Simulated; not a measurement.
G0W0 rungs for SrZrS3 (Pnma).

The structure is orthorhombic, space group Pnma (No. 62). Conventional cell: a = 8.504 Å, b = 3.820 Å, c = 13.917 Å, α = 90.00°, β = 90.00°, γ = 90.00°. Nearest to Sr lie 9 S at 3.03 to 3.75 Å. Nearest to Zr lie 6 S at 2.45 to 2.62 Å. Nearest to S lie 2 Zr at 2.56 Å and 3 Sr at 3.11 to 3.35 Å. S has 1 Zr at 2.45 Å and 4 Sr at 3.03 to 3.08 Å nearest. S has 3 Zr at 2.58 to 2.62 Å and 2 Sr at 3.05 to 3.75 Å nearest. Farther neighbours and most contacts between anions are not listed.

```xyz
20
Lattice="8.5040 0.0000 0.0000 0.0000 3.8200 0.0000 0.0000 0.0000 13.9170" Properties=species:S:1:pos:R:3 pbc="T T T"
Sr    0.5439    0.9550    2.5185
Sr    7.9601    2.8650   11.3985
Sr    4.7959    0.9550    4.4400
Sr    3.7081    2.8650    9.4770
Zr    5.7259    2.8650    0.7711
Zr    1.4739    2.8650    6.1874
Zr    7.0301    0.9550    7.7296
Zr    2.7781    0.9550   13.1459
S     5.6354    2.8650    6.7396
S     1.7633    0.9550   10.9190
S     4.1381    0.9550    1.4661
S     8.3901    0.9550    5.4924
S     2.8686    0.9550    7.1774
S     0.1139    2.8650    8.4246
S     1.3834    2.8650    0.2189
S     6.0153    0.9550    9.9565
S     2.4887    2.8650    3.9605
S     6.7407    2.8650    2.9980
S     7.1206    0.9550   13.6981
S     4.3659    2.8650   12.4509
```

Geometry: measured lattice cell, ions relaxed with LDA; the structure entry is the Materials Project's. The runs that relaxed it are not among those shown. PAW set soft_2, made with PBE.

Runs so far (start LDA, default PAW files, 2×4×2 mesh). Times are wall times on 1 × NVIDIA GB200 with 32 threads of Arm Neoverse V2, shared host, good to a factor of about two.

| bands summed | cutoff (eV) | gap on the mesh (eV) | time |
| --- | --- | --- | --- |
| 301 | 36 | 1.178 | 8.2 s |
| 707 | 72 | 1.222 | 18 s |

**Question.** What should the next rung give, with 1429 bands and screening to 120 eV, and where is the limit?

The error falls about as one over the bands when the cutoff rises with them. A line through the two highest rungs given predicts 1.238 eV; the run gave 1.332 eV, a miss of 0.094 eV, so the law fails here: the steps don't follow it yet. The two highest rungs put the limit near 1.441 eV, the pair below near 1.254 eV; neither can be trusted until a further rung is run.

Gaps are over the mesh's points; an edge off the mesh would be missed. Limits: not at the basis limit; no spin-orbit coupling; coarse k mesh.

[Paths, hosts, dates, memory and timing lines, banners, echoed tables and standing remarks are left out of the program output.]

[Logs are printed without paths, hosts, clocks, repeated set-up lines and the standing remarks that a program may print on its own settings, such as how far it seeks lower states.]

[Runs of the session that timed out or met a known fault of the program may be left out.]

[Cells called generated may have been cut or substituted from an entry of the Crystallography Open Database or the Materials Project.]

[Hosts, paths, dates, database ids (printed as entryN), source tags and the programs' standing remarks are cut or masked in the printed files.]
